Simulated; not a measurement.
**Optical spectrum of HfSiO4 (Hafnon), level by level**

How far do the settings move the optical read-outs of HfSiO4 (Hafnon)?

Program: an electronic-structure code. Level of theory: DFT, PBE, plane-wave PAW, default files, scalar-relativistic, independent-particle optical response without local fields. Results are calculated unless marked as measured.

**1. The starting structure**

It takes space group I4_1/amd (No. 141, tetragonal). Conventional cell: a = 6.572 Å, b = 6.572 Å, c = 5.963 Å, α = 90.00°, β = 90.00°, γ = 90.00°. Nearest to Hf lie 8 O at 2.11 to 2.26 Å. Nearest to Si lie 4 O at 1.62 Å. Nearest to O lie 1 Si at 1.62 Å and 2 Hf at 2.11 to 2.26 Å. Farther neighbours and most contacts between anions are not listed.

Coordinates:

```cif
data_structure
_symmetry_space_group_name_H-M 'P 1'
_symmetry_Int_Tables_number 1
_cell_length_a 5.5217
_cell_length_b 5.5217
_cell_length_c 5.5217
_cell_angle_alpha 106.953
_cell_angle_beta 106.953
_cell_angle_gamma 114.635
_cell_volume 128.80
loop_
_atom_site_label
_atom_site_type_symbol
_atom_site_fract_x
_atom_site_fract_y
_atom_site_fract_z
_atom_site_occupancy
Hf1 Hf 0.00000 0.00000 0.00000 1
Hf2 Hf 0.75000 0.25000 0.50000 1
Si3 Si 0.50000 0.50000 0.00000 1
Si4 Si 0.25000 0.75000 0.50000 1
O5 O 0.68020 0.49570 0.81550 1
O6 O 0.24570 0.93020 0.31550 1
O7 O 0.68020 0.86470 0.18450 1
O8 O 0.61470 0.93020 0.68450 1
O9 O 0.06980 0.38530 0.31550 1
O10 O 0.50430 0.31980 0.18450 1
O11 O 0.06980 0.75430 0.68450 1
O12 O 0.13530 0.31980 0.81550 1
```

**2. Spectrum**

The spectrum is a sum over vertical transitions between filled and empty bands at the fixed density, so many empty bands are needed.

input.yaml

```yaml
crystal:
  lattice:
    - [-3.28625, 3.28625, 2.9816]
    - [3.28625, -3.28625, 2.9816]
    - [3.28625, 3.28625, -2.9816]
  atoms:
    - { symbol: Hf, position: [0.0, 0.0, 0.0] }
    - { symbol: Hf, position: [0.75, 0.25, 0.5] }
    - { symbol: Si, position: [0.5, 0.5, 0.0] }
    - { symbol: Si, position: [0.25, 0.75, 0.5] }
    - { symbol: O, position: [0.6802, 0.4957, 0.8155] }
    - { symbol: O, position: [0.2457, 0.9302, 0.3155] }
    - { symbol: O, position: [0.6802, 0.8647, 0.1845] }
    - { symbol: O, position: [0.6147, 0.9302, 0.6845] }
    - { symbol: O, position: [0.0698, 0.3853, 0.3155] }
    - { symbol: O, position: [0.5043, 0.3198, 0.1845] }
    - { symbol: O, position: [0.0698, 0.7543, 0.6845] }
    - { symbol: O, position: [0.1353, 0.3198, 0.8155] }
kpoints:
  mp_grid: { grid: [5, 5, 5] }
scf:
  occupations: { method: fixed }
hamiltonian:
  xc: pbe
  pseudopotentials: { kind: paw }
output:
  optics:
    e_range: [0, 14]
    de: 0.05
    sigma: 0.1
    nscf_kmesh: { grid: [6, 6, 6] }
    bands: { spectra_wanted_up_to: 14 }
```

Started as:

```
$ dft run input.yaml --threads 4 --pin off --max-ram 8192MiB --backend cpu --events-out ev --progress --plain --runs-dir out
```

Numbers of over 12 decimals in the logs are rounded to 6 here.

The log of the run:

```text
[...]
Crystal: 12 atoms, lattice volume = 128.798 Å³
Basis set: ecut = 420 eV, 2513 PW (Γ)
Bands: 66, of which v1, the nominal top of the filled ones, is band 54 counted from 1 (53 counted from 0)
[...]
Space group: I41/amd (ITA 141), of the structure as read, at distance tolerance 5.1e-5 Å
k-points: 18 of 125
[...]
preconditioner: auto → Resta (q_TF=auto, 2.649 Å⁻¹)  ε∞=4.6  [insulator: Δε(μ)=5.434 eV  Ē_g=17.690 eV  n_scr=42 (ndim 8)  ℏωp=33.4 eV  f_vac=0.044  ε∞_Penn≈4.6]
[...]
SCF 1 converged in 11 iterations: F = -37271.655168 eV  dr2 = 3.62e-13
[...]
SCF converged after 11 iterations
Free energy (F): -37271.655168 eV
[...]
Fermi energy:    10.083329 eV
[...]
(head of the table of spectra)
# eps_inf(xx yy zz) = 3.975750 3.975750 4.238644
# eps_inf_bands = all
# eps_inf_summed_bands(xx yy zz) = 3.817956 3.817956 4.094677
# eps_inf_completed(xx yy zz) = 3.975750 3.975750 4.238644
# k_sum = mesh_cells
# eps2_relative_error = 0.0023
# eps_inf_relative_error = 0.0044
# f_sum_n_eff(xx yy zz) = 50.584260 50.584260 52.176237 of n_electrons = 108.000000
# f_sum_n_eff_momentum_only(xx yy zz) = 48.938613 48.938613 50.673373
# n_bands = 99
# n_bands_set_by = photon_energy
# valid_up_to_ev = 23.613675
# evaluated_top_ev = 86.300000
# all_electron_strengths = true
# band_completion = completed
# lanczos_steps = 7
# wanted_up_to_ev = 14.000000
# change_inside_cells = 0.0002 (estimated)
```

It took 43 s on 4 threads of Intel Xeon Platinum 8375C at 2.90GHz (Ice Lake), shared host; peak memory 2.3 GiB.

This step gave:

* electronic dielectric constant ε∞, mean over x, y and z (by symmetry where fewer were run): 4.063
* absorption onset, first axis (α over 10⁴ cm⁻¹, or the direct gap if that lies higher): 5.815 eV
* main peak of Im epsilon, first axis: 8.420 eV
* least direct gap on the mesh: 5.815 eV
* bands summed: 99
* spectra valid up to: 23.61 eV
* program's estimate of the k-sum error in Im epsilon: 0.23 %
* electrons in the f-sum: 50.58

Table of Im ε by photon energy; read off at these points:

```csv
photon energy (eV),E ∥ x or y,E ∥ z
5.500,8.6e-6,0
5.750,0.321,0.0673
6.000,4.49,1.34
6.050,4.83,1.71
6.250,4.38,2.26
6.500,4.26,2.38
6.750,2.53,2.67
7.000,2.52,4.47
7.250,3.36,6.45
7.500,3.56,5.16
7.750,5.20,5.29
8.000,4.51,5.62
8.250,4.97,9.27
8.350,5.74,10.1
8.400,6.04,9.71
8.500,5.69,8.39
8.750,3.73,7.47
9.000,3.32,6.67
9.250,4.00,6.12
9.500,4.57,4.36
9.750,4.63,3.86
9.850,4.76,4.17
10.000,4.48,4.72
10.250,4.18,4.25
10.500,3.63,3.45
10.750,3.80,4.17
11.000,3.50,3.56
11.250,2.90,3.64
11.500,2.40,4.17
11.750,2.79,3.31
12.000,2.73,3.07
12.250,3.18,2.72
12.450,3.56,2.63
12.500,3.55,2.62
12.750,3.14,2.21
13.000,2.72,2.65
13.250,2.95,3.13
13.500,2.92,2.66
13.750,2.47,2.22
14.000,2.35,2.33
```

**3. Functional LDA**

Another local or semilocal functional on the same cell shows how much of the result is the choice of functional.

This step: DFT, LDA, plane-wave PAW, default files, scalar-relativistic, independent-particle optical response without local fields.

Changes to input.yaml since step 2:

```diff
@@ -23,3 +23,3 @@
 hamiltonian:
-  xc: pbe
+  xc: lda
   pseudopotentials: { kind: paw }
```

The log of the run:

```text
[...]
Crystal: 12 atoms, lattice volume = 128.798 Å³
Basis set: ecut = 420 eV, 2513 PW (Γ)
Bands: 66, of which v1, the nominal top of the filled ones, is band 54 counted from 1 (53 counted from 0)
[...]
k-points: 18 of 125
[...]
SCF 1 converged in 10 iterations: F = -36632.372540 eV  dr2 = 3.52e-12
[...]
SCF converged after 10 iterations
Free energy (F): -36632.372540 eV
[...]
Fermi energy:    9.715414 eV
[...]
(head of the table of spectra)
# eps_inf(xx yy zz) = 4.099359 4.099359 4.366560
# eps_inf_bands = all
# eps_inf_summed_bands(xx yy zz) = 3.941350 3.941350 4.222014
# eps_inf_completed(xx yy zz) = 4.099359 4.099359 4.366560
# k_sum = mesh_cells
# eps2_relative_error = 0.0022
# eps_inf_relative_error = 0.0044
# f_sum_n_eff(xx yy zz) = 50.629342 50.629342 52.206696 of n_electrons = 108.000000
# f_sum_n_eff_momentum_only(xx yy zz) = 49.235812 49.235812 50.958717
# n_bands = 99
# n_bands_set_by = photon_energy
# valid_up_to_ev = 23.331566
# evaluated_top_ev = 85.900000
# all_electron_strengths = true
# band_completion = completed
# lanczos_steps = 7
# wanted_up_to_ev = 14.000000
# change_inside_cells = 0.0002 (estimated)
```

The job ended after 44 s (4 threads; peak memory 2.3 GiB).

This step gave:

```
electronic dielectric constant ε∞, mean over x, y and z (by symmetry where fewer were run) : 4.188
absorption onset, first axis (α over 10⁴ cm⁻¹, or the direct gap if that lies higher)      : 5.638 eV
main peak of Im epsilon, first axis                                                        : 8.315 eV
least direct gap on the mesh                                                               : 5.638 eV
spectra valid up to                                                                        : 23.33 eV
program's estimate of the k-sum error in Im epsilon                                        : 0.22 %
electrons in the f-sum                                                                     : 50.63
```

The Im ε, E ∥ x or y has structure finer than the step of the table below, so its rows give means over 0.5 eV, whole bins alone (the curve runs from 0 to 14 eV). Peaks (eV: height): base run 6.05: 4.83, 7.75: 5.20, 8.40: 6.04, 9.85: 4.76, 12.45: 3.56; functional LDA 5.90: 5.07, 7.65: 5.28, 8.30: 6.14, 9.70: 5.05, 12.35: 3.67.

The runs together, line E ∥ x or y. Table of Im ε, E ∥ x or y by photon energy; means over each step:

| photon energy (eV) | base run | functional LDA |
| --- | --- | --- |
| 5.0 | 0 | 0 |
| 5.5 | 0.0275 | 0.557 |
| 6.0 | 3.39 | 4.52 |
| 6.5 | 3.72 | 3.34 |
| 7.0 | 2.68 | 3.07 |
| 7.5 | 4.03 | 4.52 |
| 8.0 | 4.74 | 4.84 |
| 8.5 | 5.16 | 4.86 |
| 9.0 | 3.53 | 3.64 |
| 9.5 | 4.42 | 4.63 |
| 10.0 | 4.54 | 4.50 |
| 10.5 | 3.73 | 3.80 |
| 11.0 | 3.47 | 3.29 |
| 11.5 | 2.58 | 2.88 |
| 12.0 | 2.84 | 3.26 |
| 12.5 | 3.39 | 3.37 |
| 13.0 | 2.88 | 2.93 |
| 13.5 | 2.79 | 2.71 |

ε∞ goes from 4.06 to 4.19, the least direct gap goes from 5.82 to 5.64 eV, the onset goes from 5.82 to 5.64 eV and the main peak goes from 8.42 to 8.32 eV, at about the same cost.

**4. Functional r2SCAN**

The geometry of step 2 again, with the functional and the cutoff changed.

One rung up from the GGA: a meta-GGA.

This step: DFT, r2SCAN, plane-wave PAW, default files, scalar-relativistic, independent-particle optical response without local fields.

Changes to input.yaml since step 3:

```diff
@@ -23,3 +23,3 @@
 hamiltonian:
-  xc: lda
+  xc: r2scan
   pseudopotentials: { kind: paw }
```

Total energies of two functionals don't compare. The cutoff isn't typed and follows the default for these files.

The log of the run:

```text
[...]
Crystal: 12 atoms, lattice volume = 128.798 Å³
Basis set: ecut = 500 eV, 3231 PW (Γ), exchange–correlation on 180×180×180 points (64 copies of the dense FFT grid, shifted against one another)
Bands: 66, of which v1, the nominal top of the filled ones, is band 54 counted from 1 (53 counted from 0)
[...]
k-points: 18 of 125
[...]
SCF 1 converged in 10 iterations: F = -37313.532829 eV  dr2 = 3.57e-12
[...]
SCF converged after 10 iterations
Free energy (F): -37313.532829 eV
[...]
Fermi energy:    9.653650 eV
[...]
(head of the table of spectra)
# eps_inf(xx yy zz) = 3.658334 3.658334 3.882620
# eps_inf_bands = all
# eps_inf_summed_bands(xx yy zz) = 3.502056 3.502056 3.739342
# eps_inf_completed(xx yy zz) = 3.658334 3.658334 3.882620
# k_sum = mesh_cells
# eps2_relative_error = 0.0025
# eps_inf_relative_error = 0.0042
# f_sum_n_eff(xx yy zz) = 52.361983 52.361983 53.991319 of n_electrons = 108.000000
# f_sum_n_eff_momentum_only(xx yy zz) = 46.768694 46.768694 48.387891
# n_bands = 99
# n_bands_set_by = photon_energy
# valid_up_to_ev = 24.959372
# evaluated_top_ev = 89.200000
# all_electron_strengths = true
# band_completion = completed
# lanczos_steps = 8
# wanted_up_to_ev = 14.000000
# change_inside_cells = 0.0002 (estimated)
```

Elapsed: 78 s, on 4 threads; peak memory 2.8 GiB; 4.5 min of CPU time.

Numbers from this step:

```
electronic dielectric constant ε∞, mean over x, y and z (by symmetry where fewer were run) : 3.733
absorption onset, first axis (α over 10⁴ cm⁻¹, or the direct gap if that lies higher)      : 6.390 eV
main peak of Im epsilon, first axis                                                        : 9.026 eV
least direct gap on the mesh                                                               : 6.390 eV
spectra valid up to                                                                        : 24.96 eV
program's estimate of the k-sum error in Im epsilon                                        : 0.25 %
electrons in the f-sum                                                                     : 52.36
```

The Im ε, E ∥ x or y has structure finer than the step of the table below, so its rows give means over 0.5 eV, whole bins alone (the curve runs from 0 to 14 eV). Peaks (eV: height): base run 6.05: 4.83, 7.75: 5.20, 8.40: 6.04, 9.85: 4.76, 12.45: 3.56; functional r2SCAN 6.65: 4.29, 8.40: 4.66, 9.05: 5.58, 10.75: 4.20, 13.30: 3.27.

The runs together, line E ∥ x or y. Im ε, E ∥ x or y against photon energy; means over each step:

```csv
photon energy (eV),base run,functional r2SCAN
5.0,0,0
5.5,0.0275,0
6.0,3.39,0.00264
6.5,3.72,2.43
7.0,2.68,3.58
7.5,4.03,2.19
8.0,4.74,3.11
8.5,5.16,4.32
9.0,3.53,4.92
9.5,4.42,3.29
10.0,4.54,3.94
10.5,3.73,4.06
11.0,3.47,3.72
11.5,2.58,3.50
12.0,2.84,2.78
12.5,3.39,2.28
13.0,2.88,2.67
13.5,2.79,3.11
```

ε∞ goes from 4.06 to 3.73, the least direct gap goes from 5.82 to 6.39 eV, the onset goes from 5.82 to 6.39 eV and the main peak goes from 8.42 to 9.03 eV, at 1.8 times the base run's time.

**5. Static response with local fields, r2SCAN**

Perturbation theory gives the static response with local fields and the functional's kernel, and it needs no empty bands.

This step: DFT, r2SCAN, plane-wave PAW, default files, scalar-relativistic, static field response by perturbation theory with local fields.

Changes to input.yaml since step 4:

```diff
@@ -25,8 +25,2 @@
   pseudopotentials: { kind: paw }
-output:
-  optics:
-    e_range: [0, 14]
-    de: 0.05
-    sigma: 0.1
-    nscf_kmesh: { grid: [6, 6, 6] }
-    bands: { spectra_wanted_up_to: 14 }
+dielectric: {}
```

The log of the run:

```text
[...]
Crystal: 12 atoms, lattice volume = 128.798 Å³
Basis set: ecut = 500 eV, 3231 PW (Γ), exchange–correlation on 192×192×192 points (64 copies of the dense FFT grid, shifted against one another)
Bands: 66, of which v1, the nominal top of the filled ones, is band 54 counted from 1 (53 counted from 0)
[...]
k-points: 39 of 125 (irreducible under 2 space group operations, time reversal used)
[...]
SCF 1 converged in 10 iterations: F = -37313.532829 eV  dr2 = 3.62e-12
[...]
DFPT response loops at Γ: preconditioner auto → none (the input reference at scf.mixing.eps_inf says where Resta's filter doesn't serve); β = 0.50; Broyden in place of MSR1
SCF converged after 10 iterations
Free energy (F): -37313.532829 eV
[...]
Fermi energy:    9.653650 eV
[...]
ε∞ (high-frequency dielectric tensor):
[...]
```

Elapsed: 2 min, on 4 threads; peak memory 3.1 GiB; 7.9 min of CPU time.

Read-outs, printed or worked out from the files:

| Property | Result |
| --- | --- |
| electronic dielectric constant ε∞, mean over x, y and z (by symmetry where fewer were run) | 3.703 |

ε∞ with local fields:

```
3.63 0.00 0.00
0.00 3.63 0.00
0.00 0.00 3.84
```

Diagonal elements. Born, by row:

```csv
atom,Z*xx (e),Z*yy (e),Z*zz (e)
Hf1,5.27,5.27,4.661
Hf2,5.27,5.27,4.661
Si3,3.181,3.181,4.282
Si4,3.181,3.181,4.282
O5,-3.058,-1.167,-2.236
O6,-1.167,-3.058,-2.236
O7,-3.058,-1.167,-2.236
O8,-1.167,-3.058,-2.236
O9,-3.058,-1.167,-2.236
O10,-1.167,-3.058,-2.236
O11,-3.058,-1.167,-2.236
O12,-1.167,-3.058,-2.236
```

The principal values of the ε∞ with local fields are 3.63, 3.63 and 3.84.

**6. Runs side by side**

Missteps, static runs and runs along another axis are left out of this table.

Times are for 4 threads of Intel Xeon Platinum 8375C at 2.90GHz (Ice Lake), shared host. The runs compared:

| no. | run | electronic dielectric constant ε∞, mean over x, y and z (by symmetry where fewer were run) | absorption onset, first axis (α over 10⁴ cm⁻¹, or the direct gap if that lies higher) (eV) | main peak of Im epsilon, first axis (eV) | time | memory (GiB) |
| --- | --- | --- | --- | --- | --- | --- |
| 1 | spectrum | 4.063 | 5.815 | 8.420 | 43 s | 2.3 |
| 2 | functional LDA | 4.188 | 5.638 | 8.315 | 44 s | 2.3 |
| 3 | functional r2SCAN | 3.733 | 6.390 | 9.026 | 78 s | 2.8 |

**7. Outcome**

```json
{
 "electronic dielectric constant ε∞, mean over x, y and z (by symmetry where fewer were run) (independent particles)": "4.06",
 "absorption onset, first axis (α over 10⁴ cm⁻¹, or the direct gap if that lies higher)": "5.82 eV",
 "main peak of Im epsilon, first axis": "8.42 eV",
 "electronic dielectric constant ε∞, mean over x, y and z (by symmetry where fewer were run) (static response with local fields, r2SCAN)": "3.70"
}
```

ε∞ moves most in “functional r2SCAN” (-8 %) and “functional LDA” (+3 %). Lines 0.1 eV wide carry a tail of absorption under the direct gap, past the threshold already at 5.70 eV. Across the runs of step 6 the electronic dielectric constant ε∞, mean over x, y and z (by symmetry where fewer were run) runs from 3.73 (functional r2SCAN) to 4.19 (functional LDA), while the wall time spans a factor of 1.8. In the base spectrum excitons and phonon-assisted transitions are missing, and so are local fields; PBE gaps are as a rule too small, which pulls the onset down and ε∞ up. In the base run ε includes the program's bounded estimate of what the bands above those summed add. Spin-orbit coupling is left out although heavy atoms are present.

[Logs are printed without paths, hosts, clocks, repeated set-up lines and the standing remarks that a program may print on its own settings, such as how far it seeks lower states.]

[Hosts, paths, dates, database ids (printed as entryN), source tags and the programs' standing remarks are cut or masked in the printed files.]
